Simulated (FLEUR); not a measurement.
# EuS: parallel and opposed starts, part 2 of 3

Aim: find out whether EuS carries moments, and which collinear order costs least.

FLEUR MaX-R8.1; LDA (VWN) with U = 6.7 eV, J = 0.7 eV on Eu f; all-electron FLAPW, Dirac cores, scalar-relativistic bands.

So far, largest spin moment in the muffin-tin sphere (μB): step 2 (run 1 (ferro +)) 6.94.

The database entry behind the starting cell differs from later determinations by our own check (0.1 to 0.3 % short, probably kX units), so it need not match the best structure at ambient conditions.

### Step 3. Run 2 (antiferro q=(0,1/2,1/2) +-)

An opposed order shows whether neighbours prefer unlike signs.

This order needs a doubled cell of 4 atoms. The mesh is halved along the doubled vector, so that both cells sample the same points. The k list default-1 (kpts.xml, not shown) is a Γ-centred 6×3×6 mesh.

The input, inp.xml:

```
<?xml version="1.0" encoding="UTF-8" standalone="no"?>
<fleurInput fleurInputVersion="0.39">
   <comment>
      EuS
   </comment>
   <calculationSetup>
      <cutoffs Kmax="3.6" Gmax="10.8" GmaxXC="10.8" numbands="0"/>
      <scfLoop itmax="130" minDistance="0.0001" maxIterBroyd="15" imix="Anderson" alpha="0.05" precondParam="0.0" spinf="2.0" sdNocoIR="T"/>
      <coreElectrons ctail="T" frcor="F" kcrel="0" coretail_lmax="0"/>
      <xcFunctional name="vwn" relativisticCorrections="F"/>
      <magnetism jspins="2"/>
      <soc l_soc="F" theta="0.0" phi="0.0" spav="F"/>
      <expertModes spex="0" secvar="F"/>
      <geometryOptimization l_f="F" forcealpha="1.0" forcemix="BFGS" epsdisp="0.00001" epsforce="0.00001"/>
      <ldaU l_linMix="F" mixParam="0.05" spinf="1.0"/>
   </calculationSetup>
   <cell>
      <bzIntegration valenceElectrons="46.0" mode="hist" fermiSmearingEnergy="0.00110248">
         <kPointListSelection listName="default-1"/>
         <xi:include xmlns:xi="http://www.w3.org/2001/XInclude" href="kpts.xml"> </xi:include>
      </bzIntegration>
      <xi:include xmlns:xi="http://www.w3.org/2001/XInclude" href="sym.xml"> </xi:include>
      <bulkLattice scale="1.0">
         <bravaisMatrix>
            <row-1>    0.0000000000000000     5.6285492621210995     5.6285492621210995</row-1>
            <row-2>   11.2570985242421990     0.0000000000000000    11.2570985242421990</row-2>
            <row-3>   11.2570985242421990     5.6285492621210995     5.6285492621210995</row-3>
         </bravaisMatrix>
      </bulkLattice>
   </cell>
   <atomSpecies>
      <species name="Europium (7.000" element="Eu" atomicNumber="63">
         <mtSphere radius="2.8" gridPoints="925" logIncrement="0.014"/>
         <atomicCutoffs lmax="10" lnonsphr="8"/>
         <electronConfig flipSpins="F">
            <coreConfig>(1s1/2) (2s1/2) (2p1/2) (2p3/2) (3s1/2) (3p1/2) (3p3/2) (4s1/2) (3d3/2) (3d5/2) (4p1/2) (4p3/2) (4d3/2) (4d5/2)</coreConfig>
            <valenceConfig>(5s1/2) (5p1/2) (5p3/2) (6s1/2) (4f5/2) (4f7/2)</valenceConfig>
            <stateOccupation state="(4f5/2)" spinUp="3.0" spinDown="0.0"/>
            <stateOccupation state="(4f7/2)" spinUp="4.0" spinDown="0.0"/>
         </electronConfig>
         <energyParameters s="6" p="6" d="5" f="4"/>
         <ldaU l="3" U="6.7" J="0.7" l_amf="F"/>
         <lo type="SCLO" l="0" n="5" eDeriv="0"/>
         <lo type="SCLO" l="1" n="5" eDeriv="0"/>
      </species>
      <species name="Europium (-7.000" element="Eu" atomicNumber="63">
         <mtSphere radius="2.8" gridPoints="925" logIncrement="0.014"/>
         <atomicCutoffs lmax="10" lnonsphr="8"/>
         <electronConfig flipSpins="F">
            <coreConfig>(1s1/2) (2s1/2) (2p1/2) (2p3/2) (3s1/2) (3p1/2) (3p3/2) (4s1/2) (3d3/2) (3d5/2) (4p1/2) (4p3/2) (4d3/2) (4d5/2)</coreConfig>
            <valenceConfig>(5s1/2) (5p1/2) (5p3/2) (6s1/2) (4f5/2) (4f7/2)</valenceConfig>
            <stateOccupation state="(4f5/2)" spinUp="0.0" spinDown="3.0"/>
            <stateOccupation state="(4f7/2)" spinUp="0.0" spinDown="4.0"/>
         </electronConfig>
         <energyParameters s="6" p="6" d="5" f="4"/>
         <ldaU l="3" U="6.7" J="0.7" l_amf="F"/>
         <lo type="SCLO" l="0" n="5" eDeriv="0"/>
         <lo type="SCLO" l="1" n="5" eDeriv="0"/>
      </species>
      <species name="Sulfur (S)" element="S" atomicNumber="16">
         <mtSphere radius="2.17" gridPoints="717" logIncrement="0.016"/>
         <atomicCutoffs lmax="8" lnonsphr="6"/>
         <electronConfig flipSpins="F">
            <coreConfig>(1s1/2) (2s1/2) (2p1/2) (2p3/2)</coreConfig>
            <valenceConfig>(3s1/2) (3p1/2) (3p3/2)</valenceConfig>
            <stateOccupation state="(3p1/2)" spinUp="0.666667" spinDown="0.666667"/>
            <stateOccupation state="(3p3/2)" spinUp="1.333333" spinDown="1.333333"/>
         </electronConfig>
         <energyParameters s="3" p="3" d="3" f="4"/>
      </species>
   </atomSpecies>
   <atomGroups>
      <atomGroup species="Europium (7.000">
         <relPos label="                   1">.0000000000 .0000000000 .0000000000</relPos>
         <force calculate="T" relaxXYZ="TTT"/>
      </atomGroup>
      <atomGroup species="Europium (-7.000">
         <relPos label="                   2">.0000000000 1.000/2.000 .0000000000</relPos>
         <force calculate="T" relaxXYZ="TTT"/>
      </atomGroup>
      <atomGroup species="Sulfur (S)">
         <relPos label="                   3">1.000/2.000 .0000000000 1.000/2.000</relPos>
         <force calculate="T" relaxXYZ="TTT"/>
      </atomGroup>
      <atomGroup species="Sulfur (S)">
         <relPos label="                   4">1.000/2.000 1.000/2.000 1.000/2.000</relPos>
         <force calculate="T" relaxXYZ="TTT"/>
      </atomGroup>
   </atomGroups>
   <output dos="F" band="F" slice="F">
      <bandDOS minEnergy="-.5*Htr" maxEnergy="0.5*Htr" sigma="0.015" storeEVData="T"/>
      <plotting iplot="0" polar="F">
         <plot TwoD="T" vec1="  1.0  0.0  0.0" vec2="  0.0  1.0  0.0" vec3="  0.0  0.0  1.0" zero="  0.0  0.0  0.0" file="plot"/>
      </plotting>
      <moessbauerParams electricFieldGradient="F" isomerShift="F" coreHyperfine="F" valenceHyperfine="F"/>
   </output>
</fleurInput>
```

The input, crystal.txt:

```
EuS
&input film=F cartesian=F /
0.00000000000  2.97850000000  2.97850000000
5.95700000000  0.00000000000  5.95700000000
5.95700000000  2.97850000000  2.97850000000
1.8897261246
1.0 1.0 1.0

4
63 0.00000000000  0.00000000000  0.00000000000 : 7.000
63 0.00000000000  0.50000000000  0.00000000000 : -7.000
16 0.50000000000  0.00000000000  0.50000000000
16 0.50000000000  0.50000000000  0.50000000000

&kpt div1=6 div2=3 div3=6 gamma=T /
```

The run is started by

```sh
$ OMP_NUM_THREADS=1 inpgen -f crystal.txt > inpgen.log  # inp.xml is then edited as shown
$ OMP_NUM_THREADS=1 mpirun -n 4 fleur_MPI > fleur.log
```

Log:

```text
[banner, memory and clock lines left out]
Welcome to FLEUR        (www.flapw.de)
      MaX-Release 8.1          (www.max-centre.eu)

 ========== k-point set info ==========
 Selected k-point list: default-1
 k-point list type: mesh
 0 x 0 x 0
 Number of k points: 36

 ------------Calculation Setup---------------------------
 Number of PE/node        :            4
 Number of OMP-threads    :            1
 k-points in parallel     :            4
 pe's per k-point         :            1
 No of k-point loops      :            9
 Eigenvalue solver        :       lapack
 Number of basis functions:          601
 Approximate size of matrices (H+S) per k-point:         0.005 GB
 Iteration:     1   Distance:       6.61501324 me/bohr^3
 Iteration:     2   Distance:       5.85665569 me/bohr^3
 Iteration:     3   Distance:       2.85471815 me/bohr^3
 Iteration:     4   Distance:       2.05163058 me/bohr^3
 Iteration:     5   Distance:       1.36930224 me/bohr^3
 Iteration:     6   Distance:       0.32055008 me/bohr^3
 Iteration:     7   Distance:       0.28133517 me/bohr^3
 Iteration:     8   Distance:       0.02321866 me/bohr^3
 Iteration:     9   Distance:       0.02641753 me/bohr^3
 Iteration:    10   Distance:       0.00496229 me/bohr^3
 Iteration:    11   Distance:       0.00170502 me/bohr^3
 Iteration:    12   Distance:       0.00087949 me/bohr^3
 Iteration:    13   Distance:       0.00023296 me/bohr^3
 Iteration:    14   Distance:       0.00020312 me/bohr^3
 Iteration:    15   Distance:       0.00001780 me/bohr^3

 ********************************************************************
 Run finished successfully
 Stop message:
   all done
 ********************************************************************

--- out.xml (last complete iteration) ---
<iteration numberForCurrentRun="   15" overallNumber="   15">
         [... left out ...]
         <bandgap value="0.9321815871" units="eV"/>
         <sumValenceSingleParticleEnergies value="-6.2235365604" units="Htr"/>
         <FermiEnergy value="0.2118318409" units="Htr"/>
         <valenceDensity>
            <mtCharges spin="1">
               <mtCharge atomType="1" total="11.0496057" s="1.0431519" p="2.9348547" d="0.1831665" f="6.8853836"/>
               <mtCharge atomType="2" total="4.1176598" s="1.0361055" p="2.9063929" d="0.1526806" f="0.0194470"/>
               <mtCharge atomType="3" total="2.2347726" s="0.7500419" p="1.4781975" d="0.0056323" f="0.0007156"/>
               <mtCharge atomType="4" total="2.2148336" s="0.7480329" p="1.4583853" d="0.0073049" f="0.0008804"/>
            </mtCharges>
            <mtCharges spin="2">
               <mtCharge atomType="1" total="4.1176598" s="1.0361055" p="2.9063929" d="0.1526806" f="0.0194470"/>
               <mtCharge atomType="2" total="11.0496057" s="1.0431519" p="2.9348547" d="0.1831665" f="6.8853836"/>
               <mtCharge atomType="3" total="2.2148336" s="0.7480329" p="1.4583853" d="0.0073049" f="0.0008804"/>
               <mtCharge atomType="4" total="2.2347726" s="0.7500419" p="1.4781975" d="0.0056323" f="0.0007156"/>
            </mtCharges>
            <spinDependentCharge spin="1" total="23.0000000" interstitial="3.3831283" mtSpheres="19.6168717"/>
            <spinDependentCharge spin="2" total="23.0000000" interstitial="3.3831283" mtSpheres="19.6168717"/>
            <totalCharge value="46.0000000000"/>
         </valenceDensity>
         [... left out ...]
         <magneticMomentsInMTSpheres units="muBohr">
            <globalMagMoment atomType="1" vec="0.00000   0.00000   6.93195"/>
            <localMagMoment atomType="1" vec="0.00000   0.00000   6.93195"/>
            <globalMagMoment atomType="2" vec="0.00000   0.00000  -6.93195"/>
            <localMagMoment atomType="2" vec="0.00000   0.00000  -6.93195"/>
            <globalMagMoment atomType="3" vec="0.00000   0.00000   0.01994"/>
            <localMagMoment atomType="3" vec="0.00000   0.00000   0.01994"/>
            <globalMagMoment atomType="4" vec="0.00000   0.00000  -0.01994"/>
            <localMagMoment atomType="4" vec="0.00000   0.00000  -0.01994"/>
         </magneticMomentsInMTSpheres>
         [... left out ...]
         <totalEnergy value="   -22486.5560169983" units="Htr">
            <sumOfEigenvalues value="   -13783.9276034198">
               <coreElectrons value="-13777.7040668594"/>
               <valenceElectrons value="-6.2235365604"/>
            </sumOfEigenvalues>
            <densityCoulombPotentialIntegral value="-37469.9330903080"/>
            <densityEffectivePotentialIntegral value="-38161.7253262526"/>
            <chargeDenXCDenIntegral value="-521.5540002294"/>
            <FockExchangeEnergyValence value="0.0000000000"/>
            <FockExchangeEnergyCore value="0.0000000000"/>
         [... left out ...]
            <dftUCorrection value="-1.4933580514"/>
            <tkbTimesEntropy value="0.0000000000"/>
            <freeEnergy value="-22486.5560169983"/>
            <extrapolationTo0K value="-22486.5560169983"/>
         </totalEnergy>
         [... left out ...]
         <ldaUDensityMatrixConvergence>
            <distance spin="1" distance="0.000000"/>
            <distance spin="2" distance="0.000000"/>
         </ldaUDensityMatrixConvergence>
         <densityConvergence units="me/bohr^3">
            <chargeDensity spin="1" distance="0.0000100385"/>
            <chargeDensity spin="2" distance="0.0000100385"/>
            <overallChargeDensity distance="0.0000178042"/>
            <spinDensity distance="0.0000092789"/>
         </densityConvergence>
      </iteration>
```

Run time: 38 s. Hardware: 4 MPI ranks of Intel Xeon 6975P-C (Granite Rapids), shared host; peak memory 0.5 GiB; 2.5 min of CPU time.

Spin moment in the muffin-tin sphere by atom:

```csv
atom,spin moment in the muffin-tin sphere (μB)
Eu1,6.93
Eu2,-6.93
S3,0.02
S4,-0.02
```

Numbers from this step:

```
free energy                                                       : -611890.3611 eV
program's band gap on this mesh (in a metal only a level spacing) : 0.9322 eV
magnetization                                                     : 0 μB
final state                                                       : antiferromagnetic
```

It lies 5.83 meV a seeded atom over the first start, and its largest moment is 6.93 μB against 6.94 μB.

### Step 4. Start 3: antiferro q=(0,0,1/2) +-

Another pattern of signs weighs the neighbour shells otherwise.

This order needs a doubled cell of 4 atoms. The mesh is halved along the doubled vector, so that both cells sample the same points. The k list default-1 (kpts.xml, not shown) is a Γ-centred 6×6×3 mesh.

inp.xml, as its differences from that of step 3:

```diff
@@ -25,4 +25,4 @@
             <row-1>    0.0000000000000000     5.6285492621210995     5.6285492621210995</row-1>
-            <row-2>   11.2570985242421990     0.0000000000000000    11.2570985242421990</row-2>
-            <row-3>   11.2570985242421990     5.6285492621210995     5.6285492621210995</row-3>
+            <row-2>    5.6285492621210995     0.0000000000000000     5.6285492621210995</row-2>
+            <row-3>   11.2570985242421990    11.2570985242421990     0.0000000000000000</row-3>
          </bravaisMatrix>
@@ -77,3 +77,3 @@
       <atomGroup species="Europium (-7.000">
-         <relPos label="                   2">.0000000000 1.000/2.000 .0000000000</relPos>
+         <relPos label="                   2">.0000000000 .0000000000 1.000/2.000</relPos>
          <force calculate="T" relaxXYZ="TTT"/>
@@ -81,7 +81,4 @@
       <atomGroup species="Sulfur (S)">
-         <relPos label="                   3">1.000/2.000 .0000000000 1.000/2.000</relPos>
-         <force calculate="T" relaxXYZ="TTT"/>
-      </atomGroup>
-      <atomGroup species="Sulfur (S)">
-         <relPos label="                   4">1.000/2.000 1.000/2.000 1.000/2.000</relPos>
+         <relPos label="                   3">1.000/2.000 1.000/2.000 1.000/4.000</relPos>
+         <relPos label="                   4">1.000/2.000 1.000/2.000 -1.000/4.000</relPos>
          <force calculate="T" relaxXYZ="TTT"/>
```

The input, crystal.txt:

```
EuS
&input film=F cartesian=F /
0.00000000000  2.97850000000  2.97850000000
2.97850000000  0.00000000000  2.97850000000
5.95700000000  5.95700000000  0.00000000000
1.8897261246
1.0 1.0 1.0

4
63 0.00000000000  0.00000000000  0.00000000000 : 7.000
63 0.00000000000  0.00000000000  0.50000000000 : -7.000
16 0.50000000000  0.50000000000  0.25000000000
16 0.50000000000  0.50000000000  0.75000000000

&kpt div1=6 div2=6 div3=3 gamma=T /
```

Log:

```text
[banner, memory and clock lines left out]
Welcome to FLEUR        (www.flapw.de)
      MaX-Release 8.1          (www.max-centre.eu)

 ========== k-point set info ==========
 Selected k-point list: default-1
 k-point list type: mesh
 0 x 0 x 0
 Number of k points: 36

 [... set-up left out ...]
 Iteration:     1   Distance:       6.60876445 me/bohr^3
 Iteration:     2   Distance:       5.85214362 me/bohr^3
 Iteration:     3   Distance:       2.85210754 me/bohr^3
 Iteration:     4   Distance:       2.04042880 me/bohr^3
 Iteration:     5   Distance:       1.36482060 me/bohr^3
[...]
[... left out ...]
            <freeEnergy value="-22486.5562847431"/>
            <extrapolationTo0K value="-22486.5562847431"/>
         </totalEnergy>
         [... left out ...]
         <ldaUDensityMatrixConvergence>
            <distance spin="1" distance="0.000000"/>
            <distance spin="2" distance="0.000000"/>
         </ldaUDensityMatrixConvergence>
         <densityConvergence units="me/bohr^3">
            <chargeDensity spin="1" distance="0.0000078739"/>
            <chargeDensity spin="2" distance="0.0000078736"/>
            <overallChargeDensity distance="0.0000124779"/>
            <spinDensity distance="0.0000096066"/>
         </densityConvergence>
      </iteration>
```

The job ended after 33 s (4 MPI ranks; peak memory 0.47 GiB; 2.2 min of CPU time).

Spin moment in the muffin-tin sphere by atom:

```
atom  spin moment in the muffin-tin sphere (μB)
 Eu1                                       6.94
 Eu2                                      -6.94
  S3                                       0.00
  S4                                       0.00
```

This step gave:

```yaml
free_energy: -611890.3684 eV
program_s_band_gap_on_this_mesh_in_a_metal_only_a_level_spacing: 1.025 eV
magnetization: 0 μB
final_state: antiferromagnetic
```

It lies 2.18 meV a seeded atom over the first start, and its largest moment is 6.94 μB against 6.94 μB.

(Part 2 of 3 ends here.)

[Logs and program files are shortened in this print: banners, set-up blocks, solver, clock and traceback lines can be left out without a mark of their own.]

[Logs are printed without paths, hosts, clocks, repeated set-up lines and the standing remarks that a program may print on its own settings, such as how far it seeks lower states.]

[Hosts, paths, dates, database ids (printed as entryN), source tags and the programs' standing remarks are cut or masked in the printed files.]

[Where a cell is said to come from a database of computed structures, the database is the Materials Project.]
